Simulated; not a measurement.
# Ag3SI (Pm-3m): following an unstable mode

Wanted: the energy along a soft mode of Ag3SI (Pm-3m) and the structure at the end.

Program: an electronic-structure code. Level of theory: DFT PBEsol, scalar-relativistic, plane waves, PAW; PAW set soft_1. Results are calculated unless marked as measured.

## (1) Set-up

Symmetry: Pm-3m, No. 221, cubic system. Conventional cell: a = 4.869 Å, b = 4.869 Å, c = 4.869 Å, α = 90.00°, β = 90.00°, γ = 90.00°. Nearest to Ag lie 2 S at 2.43 Å and 4 I at 3.44 Å and 8 Ag at 3.44 Å. S has 6 Ag at 2.43 Å nearest. Nearest to I lie 12 Ag at 3.44 Å. Farther neighbours and most contacts between anions are not listed.

## (2) Phonons on a q mesh

The cell comes from relaxations at this level that are not shown. Stability and thermal properties need the whole zone. Linear response on a 2×2×2 q mesh gives force constants as far as a supercell of that size would, and the tensors from the zone-centre run are typed in so that the long-range dipole term is interpolated apart.

input.yaml

```yaml
crystal:
  lattice:
    - [4.8693896485, 0.0, 0.0]
    - [0.0, 4.8693896485, 0.0]
    - [0.0, 0.0, 4.8693896485]
  atoms:
    - { symbol: Ag, position: [0.5, 0.5, 0.0] }
    - { symbol: Ag, position: [0.0, 0.5, 0.5] }
    - { symbol: Ag, position: [0.5, 0.0, 0.5] }
    - { symbol: S, position: [0.5, 0.5, 0.5] }
    - { symbol: I, position: [0.0, 0.0, 0.0] }
kpoints:
  mp_grid: { grid: [8, 8, 8] }
hamiltonian:
  xc: pbesol
  pseudopotentials: { kind: paw, paw: { folder: soft_1 }, xc_functional: pbe }
scf:
  occupations: { method: fixed }
output:
  eigenvalues: true
phonons:
  method: dfpt
  qmesh: [2, 2, 2]
  temperatures: { t_max: 1000, t_step: 50 }
  qpath:
    path:
      - [[0.0, 0.0, 0.0], [0.0, 0.5, 0.0], [0.5, 0.5, 0.0], [0.0, 0.0, 0.0], [0.5, 0.5, 0.5], [0.0, 0.5, 0.0]]
      - [[0.5, 0.5, 0.5], [0.5, 0.5, 0.0]]
    npoints: 10
  non_analytic_term:
    high_frequency_dielectric_tensor: [[8.9292, 0.0, 0.0], [0.0, 8.9292, 0.0], [0.0, 0.0, 8.9292]]
    born_effective_charges:
      - { species: Ag, tensor: [[1.3068, 0.0, 0.0], [0.0, 1.3068, 0.0], [0.0, 0.0, 1.2488]] }
      - { species: Ag, tensor: [[1.2488, 0.0, 0.0], [0.0, 1.3068, 0.0], [0.0, 0.0, 1.3068]] }
      - { species: Ag, tensor: [[1.3068, 0.0, 0.0], [0.0, 1.2488, 0.0], [0.0, 0.0, 1.3068]] }
      - { species: S, tensor: [[-1.521, 0.0, 0.0], [0.0, -1.521, 0.0], [0.0, 0.0, -1.521]] }
      - { species: I, tensor: [[-2.3413, 0.0, 0.0], [0.0, -2.3413, 0.0], [0.0, 0.0, -2.3413]] }
    source: "zone-centre run at this cell"
```

On the command line:

```sh
$ dft run input.yaml --threads 4 --pin off --max-ram 10240MiB --backend cpu --events-out ev --progress --plain --runs-dir out
```

Numbers of over 12 decimals in the logs are rounded to 6 here.

What it wrote:

```text
Engine: dft, aarch64-unknown-linux-gnu
Pseudopotentials: kind: paw
Pseudopotential: Ag, paw, valence charge 19, recommended cutoff 420 eV (normal), soft_1/Ag.paw
Pseudopotential: S, paw, valence charge 6, recommended cutoff 420 eV (normal), soft_1/S.paw
Pseudopotential: I, paw, valence charge 17, recommended cutoff 420 eV (normal), soft_1/I.paw
Functional definition: PBEsol
  exchange = pbesol_x
  correlation = pbesol_c
Crystal: 5 atoms, lattice volume = 115.458 Å³
Basis set: ecut = 420 eV, 2301 PW (Γ), exchange–correlation on 72×72×72 points (8 copies of the dense FFT grid, shifted against one another)
Bands: 48, of which v1, the nominal top of the filled ones, is band 40 counted from 1 (39 counted from 0)
Symmetry: 48 space group operations
k-points: 35 of 512
Non-local potential: Ag, projectors of the file, l = 0: 3, l = 1: 2, l = 2: 2, l = 3: 1
Non-local potential: S, projectors of the file, l = 0: 2, l = 1: 2, l = 2: 1
Non-local potential: I, projectors of the file, l = 0: 2, l = 1: 2, l = 2: 2, l = 3: 1
PAW form: soft (Blöchl's): semilocal exchange-correlation on the pseudo side does not see the compensation charge
PAW frozen core: Ag, regenerated for the run's functional, and the local potential with it (the file was generated under x = pbe(κ = 0.804, μ = 0.219515), c = pbe(β = 0.066725))
PAW frozen core: S, regenerated for the run's functional, and the local potential with it (the file was generated under x = pbe(κ = 0.804, μ = 0.219515), c = pbe(β = 0.066725))
PAW frozen core: I, regenerated for the run's functional, and the local potential with it (the file was generated under x = pbe(κ = 0.804, μ = 0.219515), c = pbe(β = 0.066725))
PAW one-centre angular grid: Ag, 590 points (default); XC on 64 Gauss nodes
PAW one-centre angular grid: S, 110 points (default); XC on 64 Gauss nodes
PAW one-centre angular grid: I, 590 points (default); XC on 64 Gauss nodes
Initial density: superposition of atomic densities (chi_scale 0.1, normalization cell, long waves kept (reshape's long-wave potential 0.01 eV rms))
Initial wavefunctions: pseudopotential atomic-orbital guess
Functional: x = pbesol(κ = 0.804, μ = 0.123457), c = pbesol(β = 0.046)
SCF iter   1: F=—  HF=-30885.376150 eV  |F-HF|=—  |Δ(HF+E_count)|=         —  Δρ=3.76e-2  dr2=4.37e0  ethr=3.10e-3  ⟨swp⟩=5.0  Hψ=5621  notcnv=0  defer=184
preconditioner: auto → Resta (q_TF=auto, 2.566 Å⁻¹)  ε∞=7.3  [insulator: Δε(μ)=0.107 eV  Ē_g=9.351 eV  n_scr=26 (ndim 8)  ℏωp=23.4 eV  f_vac=0.010  ε∞_Penn≈7.3]
SCF iter   2: F=—  HF=-30884.324578 eV  |F-HF|=—  |Δ(HF+E_count)|=    1.05e0  Δρ=1.55e-2  dr2=7.14e-1  ethr=3.10e-3  ⟨swp⟩=2.6  Hψ=2881  notcnv=0  defer=194
SCF iter   3: F=—  HF=-30884.134904 eV  |F-HF|=—  |Δ(HF+E_count)|=   1.90e-1  Δρ=4.75e-3  dr2=3.17e-2  ethr=8.92e-4  ⟨swp⟩=2.7  Hψ=2802  notcnv=0  defer=203
SCF iter   4: F=—  HF=-30884.136289 eV  |F-HF|=—  |Δ(HF+E_count)|=   1.39e-3  Δρ=1.94e-3  dr2=4.19e-3  ethr=3.96e-5  ⟨swp⟩=2.9  Hψ=2550  notcnv=0  defer=205
SCF iter   5: F=—  HF=-30884.137448 eV  |F-HF|=—  |Δ(HF+E_count)|=   1.16e-3  Δρ=6.80e-4  dr2=6.67e-4  ethr=5.24e-6  ⟨swp⟩=2.1  Hψ=2523  notcnv=0  defer=205
SCF iter   6: F=—  HF=-30884.137297 eV  |F-HF|=—  |Δ(HF+E_count)|=   1.51e-4  Δρ=1.71e-4  dr2=6.55e-5  ethr=8.33e-7  ⟨swp⟩=2.0  Hψ=2579  notcnv=0  defer=205
SCF iter   7: F=—  HF=-30884.137296 eV  |F-HF|=—  |Δ(HF+E_count)|=   7.90e-7  Δρ=4.79e-5  dr2=5.81e-6  ethr=8.19e-8  ⟨swp⟩=2.8  Hψ=3045  notcnv=0  defer=199
SCF iter   8: F=—  HF=-30884.137297 eV  |F-HF|=—  |Δ(HF+E_count)|=   1.56e-6  Δρ=1.39e-5  dr2=2.66e-7  ethr=7.26e-9  ⟨swp⟩=2.0  Hψ=2625  notcnv=0  defer=188
SCF iter   9: F=—  HF=-30884.137298 eV  |F-HF|=—  |Δ(HF+E_count)|=   1.60e-7  Δρ=2.32e-6  dr2=7.78e-9  ethr=3.33e-10  ⟨swp⟩=2.0  Hψ=2241  notcnv=0  defer=188
SCF iter  10: F=—  HF=-30884.137298 eV  |F-HF|=—  |Δ(HF+E_count)|=   2.48e-9  Δρ=8.22e-7  dr2=1.06e-9  ethr=9.73e-12  ⟨swp⟩=2.0  Hψ=2575  notcnv=0  defer=189
SCF iter  11: F=—  HF=-30884.137298 eV  |F-HF|=—  |Δ(HF+E_count)|=  2.18e-11  Δρ=2.74e-7  dr2=8.31e-11  ethr=1.32e-12  ⟨swp⟩=2.0  Hψ=2277  notcnv=0  defer=189
SCF iter  12: F=-30884.137298 eV  HF=-30884.137298 eV  |F-HF|=7.28e-12  |Δ(HF+E_count)|=  3.64e-12  Δρ=4.04e-8  dr2=1.84e-12  ethr=1.00e-12  ⟨swp⟩=16.9  Hψ=11303  notcnv=0
SCF 1 converged in 12 iterations: F = -30884.137298 eV  dr2 = 1.84e-12
  greatest PAW one-centre occupation: 1.001 electrons in one spin orbital (limit 2), on the Ag atom at site 2 (counted from 0), in its partial waves of l = 0
NSCF: frozen V_eff on 35 k-points
NSCF: frozen V_eff on 125 k-points
DFPT response loops at q = (0, 0, 0) (fractional): preconditioner auto → Resta (q_TF=auto, 2.566 Å⁻¹)  ε∞=9.2 (no band partly filled); β = 1.00, the filter's whole step (`scf.mixing.beta` (0.50) is not read by the response loops at its default; to damp them type it under 1.00, their step now; it binds the ground state too); Broyden in place of MSR1
NSCF: frozen V_eff on 250 k-points
DFPT response loops at q = (0, 0, -0.5) (fractional): mixed as the last ones told, above
NSCF: frozen V_eff on 250 k-points
DFPT response loops at q = (0, -0.5, -0.5) (fractional): mixed as the last ones told, above
NSCF: frozen V_eff on 250 k-points
DFPT response loops at q = (-0.5, -0.5, -0.5) (fractional): mixed as the last ones told, above
SCF converged after 12 iterations
Free energy (F): -30884.137298 eV
Harris-Foulkes:  -30884.137298 eV  (|F-HF|=7.28e-12)
Internal energy: -30884.137298 eV  (E = F + TS)
E sigma→0 (E₀):  -30884.137298 eV
Fermi energy:    10.400882 eV
--- Per-component energies (eV) ---
  E_band       = -1333.087352
  E_kinetic    = 1671.030173
  E_local      = -10183.410399  (includes V_loc(G=0)·N_el)
  E_nonlocal   = 259.500591
  E_hartree    = 4777.845752
  E_xc         = -666.207787
  E_vxc        = -791.819190  (∫ρ·V_xc dr)
  E_paw        = -16963.776619  (= ΣΔE_a)
  E_vpaw       = -1844.078664  (= ΣTr[D̂ρ^β])
  E_aug_tail   = -0.001322  (compensation charges beyond the density's cutoff)
  E_ewald      = -9780.559992
  E_core_change = 1.442306  (= ΣΔE_core)
  E_smearing   = -0.000000  (= −TS)
  E_closure    = -0.000000  (closes the sum)
  Σ components = -30884.137298   (vs F -30884.137298, Δ=0.00e0)
--- Band table (eV; the first three rows and the last of 35) ---
  k-point 0: bands = [... 36 lower, 7.5193, 8.6674, 8.6674, 8.6674, 11.1133, 12.3462, 12.3462, 17.9404, ... 4 higher]
  k-point 1: bands = [... 36 lower, 7.5702, 8.6582, 8.7517, 8.7517, 11.5304, 12.4003, 12.6309, 17.0495, ... 4 higher]
  k-point 2: bands = [... 36 lower, 7.8501, 8.6565, 8.9324, 8.9324, 12.4403, 12.5590, 13.4395, 15.8980, ... 4 higher]
  k-point 34: bands = [... 36 lower, 7.4473, 9.3135, 9.3135, 9.3135, 15.2980, 15.2980, 15.2980, 15.7349, ... 4 higher]
--- Phonons (Γ-DFPT): 4 representative perturbations + reference (Σ response iterations 13) ---
  ASR residual: 5.128e-5 → 0.000e0 eV/Å²; symmetrization residual: 6.249e-6 eV/Å²
  ASR residual per site (eV/Å²): 5.13e-5 5.13e-5 5.13e-5 1.31e-5 4.02e-5
  Γ frequencies (cm⁻¹): -73.09 -73.09 -73.09 -50.70 -50.70 -50.70 0.00 0.00 0.00 29.38 29.38 29.38 306.47 306.47 306.47
--- Phonons (arbitrary-q DFPT): 4 irreducible q on the 2×2×2 mesh ---
  q = [0.0000, 0.0000, 0.0000] (star 1, of the zone-centre solve; hermiticity 1.38e-6, symmetrization 7.09e-12): -73.09 -73.09 -73.09 -50.70 -50.70 -50.70 -0.00 -0.00 0.00 29.38 29.38 29.38 306.47 306.47 306.47
  q = [0.0000, 0.0000, -0.5000] (star 3, 9 solved perturbations in 975 linear systems a pass and spin channel, the states on 125 of 512 k-point pairs; hermiticity 1.82e-6, symmetrization 8.03e-12): -63.62 -63.62 -48.28 -40.71 -40.71 -24.91 -24.91 -17.55 41.47 41.47 62.95 152.97 267.92 308.45 308.45
  q = [0.0000, -0.5000, -0.5000] (star 3, 9 solved perturbations in 975 linear systems a pass and spin channel, the states on 125 of 512 k-point pairs; hermiticity 1.66e-6, symmetrization 1.59e-12): -51.39 -48.20 -48.20 -39.69 -39.69 -39.65 9.77 13.60 13.60 33.14 148.09 155.91 252.67 252.67 305.57
  q = [-0.5000, -0.5000, -0.5000] (star 1, 4 solved perturbations in 350 linear systems a pass and spin channel, the states on 125 of 512 k-point pairs; hermiticity 1.91e-6, symmetrization 1.60e-11): -38.51 -38.51 -38.51 -36.86 -36.86 -36.86 50.18 50.18 50.18 148.03 148.03 158.89 258.85 258.85 258.85
  sum rule: each row above includes the acoustic sum rule's correction from the zone centre's row sums; it moved no ω² by more than (0.36 cm⁻¹)²
  mesh force constants: q→R imaginary residual 7.62e-18; ASR residual 5.128e-5 → 0.000e0 eV/Å²; symmetrization residual 1.421e-14 eV/Å²
  interpolated dispersion: 63 rows × 15 modes
  density of states and harmonic sums: on the 14×14×14 q-mesh, interpolated from the force constants of a 2×2×2 supercell (with the dipole–dipole term of supplied tensors)
  largest difference from the sums on the solved wave vectors: F 1.06e-1 eV, S 1.67e-4 and C_V 6.22e-5 eV/K
  zero-point energy: 0.075705 eV/cell   skipped modes (ω ≤ 0): 779, of them read as no rigid motion or as one in doubt: 776 (6.422e0 modes/cell left out, lowest -73.09 cm⁻¹)   left out of the sums: 4.28e-1 of the cell's modes: C_V's classical limit lies that fraction below 3 k_B per atom; for a crystal, a wire or a layer, F and S can be off by more, and a phonons.interpolated_qmesh denser along its periods is the remedy for the sampling
```

Run time: 6.4 min. Hardware: 4 threads of Arm Neoverse V2, shared host; peak memory 1.8 GiB.

Reading the cycles: dr2 is the Hartree energy of the density residual (eV), the measure of convergence; HF is the Harris–Foulkes estimate of the energy, which meets the free energy F at convergence.

This step gave:

```
gap on the k-mesh                                       : 0.7124 eV
volume per atom                                         : 23.09 Å³
sum-rule residual before enforcement                    : 5.13e-5 eV/Å²
lowest frequency on the path                            : -73.09 cm⁻¹
point group                                             : m-3m
highest frequency on the path or at a solved wavevector : 312.4 cm⁻¹
highest optical mode at the zone centre (no LO-TO term) : 306.5 cm⁻¹
lowest optical zone-centre mode                         : -73.09 cm⁻¹
lowest mode on the q mesh (acoustic modes at Γ apart)   : -73.09 cm⁻¹
```

Frequencies (cm⁻¹) solved at each irreducible wavevector; negative means imaginary. Frequencies by wavevector, by row:

```csv
q in reciprocal lattice units,star,mode 1,mode 2,mode 3,mode 4,mode 13,mode 14,mode 15
0 0 0,1,-73.1,-73.1,-73.1,-50.7,306.5,306.5,306.5
0 0 -0.5,3,-63.6,-63.6,-48.3,-40.7,267.9,308.4,308.4
0 -0.5 -0.5,3,-51.4,-48.2,-48.2,-39.7,252.7,252.7,305.6
-0.5 -0.5 -0.5,1,-38.5,-38.5,-38.5,-36.9,258.9,258.9,258.9
```

Interpolated from a 2×2×2 q mesh, with the LO-TO term (at Γ the limit along the path; where Γ stands inside the path, tables give the limit on arrival). The phonon branches at the labelled points (cm⁻¹):

```csv
point,branch 1,branch 2,branch 3,branch 4,branch 12,branch 13,branch 14,branch 15
Γ,-73,-73,-66,-51,63,306,306,312
halfway,-68,-68,-50,-48,93,295,308,308
X,-64,-64,-48,-41,153,268,308,308
halfway,-59,-51,-47,-41,152,260,287,307
M,-51,-48,-48,-40,156,253,253,306
halfway,-64,-50,-48,-48,94,288,292,307
Γ,-73,-73,-66,-51,63,306,306,312
halfway,-47,-47,-46,-42,98,287,287,291
R,-38,-38,-38,-37,159,259,259,259
halfway,-46,-45,-44,-42,152,258,286,288
X,-64,-64,-48,-41,153,268,308,308
jump to R,-38,-38,-38,-37,159,259,259,259
halfway,-43,-43,-39,-38,156,256,256,287
M,-51,-48,-48,-40,156,253,253,306
```

Symmetry leaves 4 wavevectors to solve. The lowest mode among them, the acoustic zeros apart, lies at Γ and is imaginary, 73.1i cm⁻¹, so the energy falls along it.

## (3) The mode frozen in, largest atomic shift 0 Å

The mode followed lies at Γ with frequency 73.1i cm⁻¹ and is 3-fold degenerate, the softest among the wavevectors solved. At small amplitude the distorted cell has space group no. 160 by a symmetry search on the positions. The undistorted cell that holds it gives the zero of energy on the same k mesh.

input.yaml, the sections that differ from step 2:

```yaml
scf:
  occupations: { method: gaussian, width: 0.02 }
output:
  forces: true
  stress: true
  eigenvalues: true
# crystal, kpoints, hamiltonian: as in step 2
# phonons: removed
```

What it wrote:

```text
[...]
Crystal: 5 atoms, lattice volume = 115.458 Å³
Basis set: ecut = 420 eV, 2301 PW (Γ), exchange–correlation on 72×72×72 points (8 copies of the dense FFT grid, shifted against one another)
Bands: 48, of which v1, the nominal top of the filled ones, is band 40 counted from 1 (39 counted from 0)
Symmetry: 48 space group operations
[...]
k-points: 35 of 512
[...]
k-point 0: bands = [... 36 lower, 7.5193, 8.6673, 8.6673, 8.6673, 11.1133, 12.3462, 12.3462, 17.9404, ... 3 higher]
  k-point 1: bands = [... 36 lower, 7.5702, 8.6582, 8.7517, 8.7517, 11.5304, 12.4003, 12.6309, 17.0495, ... 3 higher]
  k-point 2: bands = [... 36 lower, 7.8501, 8.6565, 8.9324, 8.9324, 12.4403, 12.5590, 13.4395, 15.8980, ... 3 higher]
  k-point 34: bands = [... 36 lower, 7.4473, 9.3135, 9.3135, 9.3135, 15.2980, 15.2980, 15.2980, 15.7349, ... 3 higher]
[key lines of the parts left out:]
SCF converged after 9 iterations
Free energy (F): -30884.137298 eV
Fermi energy:    10.757582 eV
P = ⅓ Tr σ = 0.0038 GPa (0.038 kbar)
```

Wall time 3.1 s (4 threads); peak memory 0.5 GiB; 11 s of CPU time.

This step gave:

| Item | Value |
| --- | --- |
| pressure | 0.003819 GPa |
| energy from the undistorted cell | 0 meV/atom |

At this level the gap is 0.71 eV on the k-mesh of the self-consistent run, which can miss the band edges.

## (4) The mode frozen in, largest atomic shift 0.45 Å

The atoms are moved along the unstable eigenvector, the largest shift by 0.45 Å, with the cell fixed.

input.yaml, the sections that differ from step 3:

```yaml
crystal:
  lattice:
    - [4.8693896485, 0.0, 0.0]
    - [0.0, 4.8693896485, 0.0]
    - [0.0, 0.0, 4.8693896485]
  atoms:
    - { symbol: Ag, position: [0.4659902385, 0.5340097615, -0.0435907074] }
    - { symbol: Ag, position: [0.0435907074, 0.5340097615, 0.5340097615] }
    - { symbol: Ag, position: [0.4659902385, -0.0435907074, 0.5340097615] }
    - { symbol: S, position: [0.5533552745, 0.4466447255, 0.4466447255] }
    - { symbol: I, position: [0.0072851828, -0.0072851828, -0.0072851828] }
# kpoints, hamiltonian, scf, output: as in step 3
```

What it wrote:

```text
[...]
Crystal: 5 atoms, lattice volume = 115.458 Å³
Basis set: ecut = 420 eV, 2301 PW (Γ), exchange–correlation on 72×72×72 points (8 copies of the dense FFT grid, shifted against one another)
Bands: 48, of which v1, the nominal top of the filled ones, is band 40 counted from 1 (39 counted from 0)
Symmetry: 6 space group operations
[...]
k-points: 65 of 512 (time reversal used)
[...]
k-point 0: bands = [... 36 lower, 7.7731, 9.2160, 9.2160, 9.2913, 10.8122, 12.3453, 12.3453, 17.3996, ... 2 higher]
  k-point 1: bands = [... 36 lower, 7.9868, 9.0753, 9.2402, 9.2936, 11.2210, 12.4091, 12.6889, 16.7510, ... 2 higher]
  k-point 2: bands = [... 36 lower, 8.3475, 8.9057, 9.2761, 9.2829, 12.0587, 12.5985, 13.4956, 15.7878, ... 2 higher]
  k-point 64: bands = [... 36 lower, 7.6173, 8.5269, 8.8945, 8.8945, 13.8458, 14.6607, 14.6607, 16.3155, ... 2 higher]
[key lines of the parts left out:]
SCF converged after 9 iterations
Free energy (F): -30884.363047 eV
Fermi energy:    10.470980 eV
P = ⅓ Tr σ = -1.6541 GPa (-16.541 kbar)
```

Wall time 8.5 s (4 threads); peak memory 0.55 GiB; 33 s of CPU time.

Numbers from this step:

| Item | Value |
| --- | --- |
| pressure | -1.654 GPa |
| gap on the k-mesh | 0.6836 eV |
| energy from the undistorted cell | -45.15 meV/atom |

The energy, extrapolated to zero smearing, is -45.15 meV/atom against the undistorted cell.

The run ends at a pressure of -1.65 GPa, with forces up to 0.14 eV/Å.

## (5) Energy along the mode, all amplitudes (two of the runs are shown above)

An imaginary frequency means negative curvature, so the energy should fall and then rise again as anharmonic terms take over.

Numbers from this step:

- depth at the lowest point sampled: 45.15 meV/atom
- largest atomic shift at that point: 0.45 Å

Table of energy from the parent by largest atomic shift:

```csv
largest atomic shift (Å),energy from the parent (meV/atom)
0.000,0
0.040,-0.608
0.080,-2.40
0.140,-7.14
0.220,-16.5
0.320,-30.5
0.450,-45.1
0.600,-37.8
```

Displacement at unit largest shift by atom:

```csv
atom,x (Å),y (Å),z (Å),size
Ag1,-0.368,0.368,-0.472,0.703
Ag2,0.472,0.368,0.368,0.703
Ag3,-0.368,-0.472,0.368,0.703
S4,0.577,-0.577,-0.577,0.999
I5,0.079,-0.079,-0.079,0.137
```

The lowest of the steps tried is at 0.45 Å, 45.1 meV/atom below the parent; the bottom of the well need not coincide with a step.

(Continued in part 2 of 2.)

[Logs are printed without paths, hosts, clocks, repeated set-up lines and the standing remarks that a program may print on its own settings, such as how far it seeks lower states.]

[Hosts, paths, dates, database ids (printed as entryN), source tags and the programs' standing remarks are cut or masked in the printed files.]
